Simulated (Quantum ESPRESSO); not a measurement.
# Calculated records

```
! title: Dielectric function and optical constants of SiC (Moissanite 3C)
! method: DFT, PBE, plane waves with norm-conserving potentials (PseudoDojo), scalar-relativistic, independent-particle optical response without local fields and without the non-local commutator (and 2 further levels or steps)
! program: Quantum ESPRESSO 7.5
! settings of one run: response mesh 14×14×14, line width 0.4 eV, cutoff 70 Ry
! cost: 4 runs, 1.9 min in all on 4 MPI ranks of Arm Neoverse V2, shared host (the runs of this entry)
! notes: Excitons and phonon-assisted transitions are missing, and so are local fields; PBE gaps are as a rule too small, which pulls the onset down and ε∞ up. epsilon.x leaves out the commutator of the non-local potential, so its intensities are off, as a rule too high.
! electronic dielectric constant ε∞, mean over x, y and z (by symmetry where fewer were run) (independent particles): 8.43
! main peak of Im epsilon, first axis: 6.80 eV
CELL_PARAMETERS angstrom
0.00000 2.17900 2.17900
2.17900 0.00000 2.17900
2.17900 2.17900 0.00000
ATOMIC_POSITIONS crystal
Si 0.00000 0.00000 0.00000
C 0.75000 0.75000 0.75000
```

[Machine, clock, banner and «Message from routine» lines are left out of the logs.]

[Logs are printed without paths, hosts, clocks, repeated set-up lines and the standing remarks that a program may print on its own settings, such as how far it seeks lower states.]

[Hosts, paths, dates, database ids (printed as entryN), source tags and the programs' standing remarks are cut or masked in the printed files.]
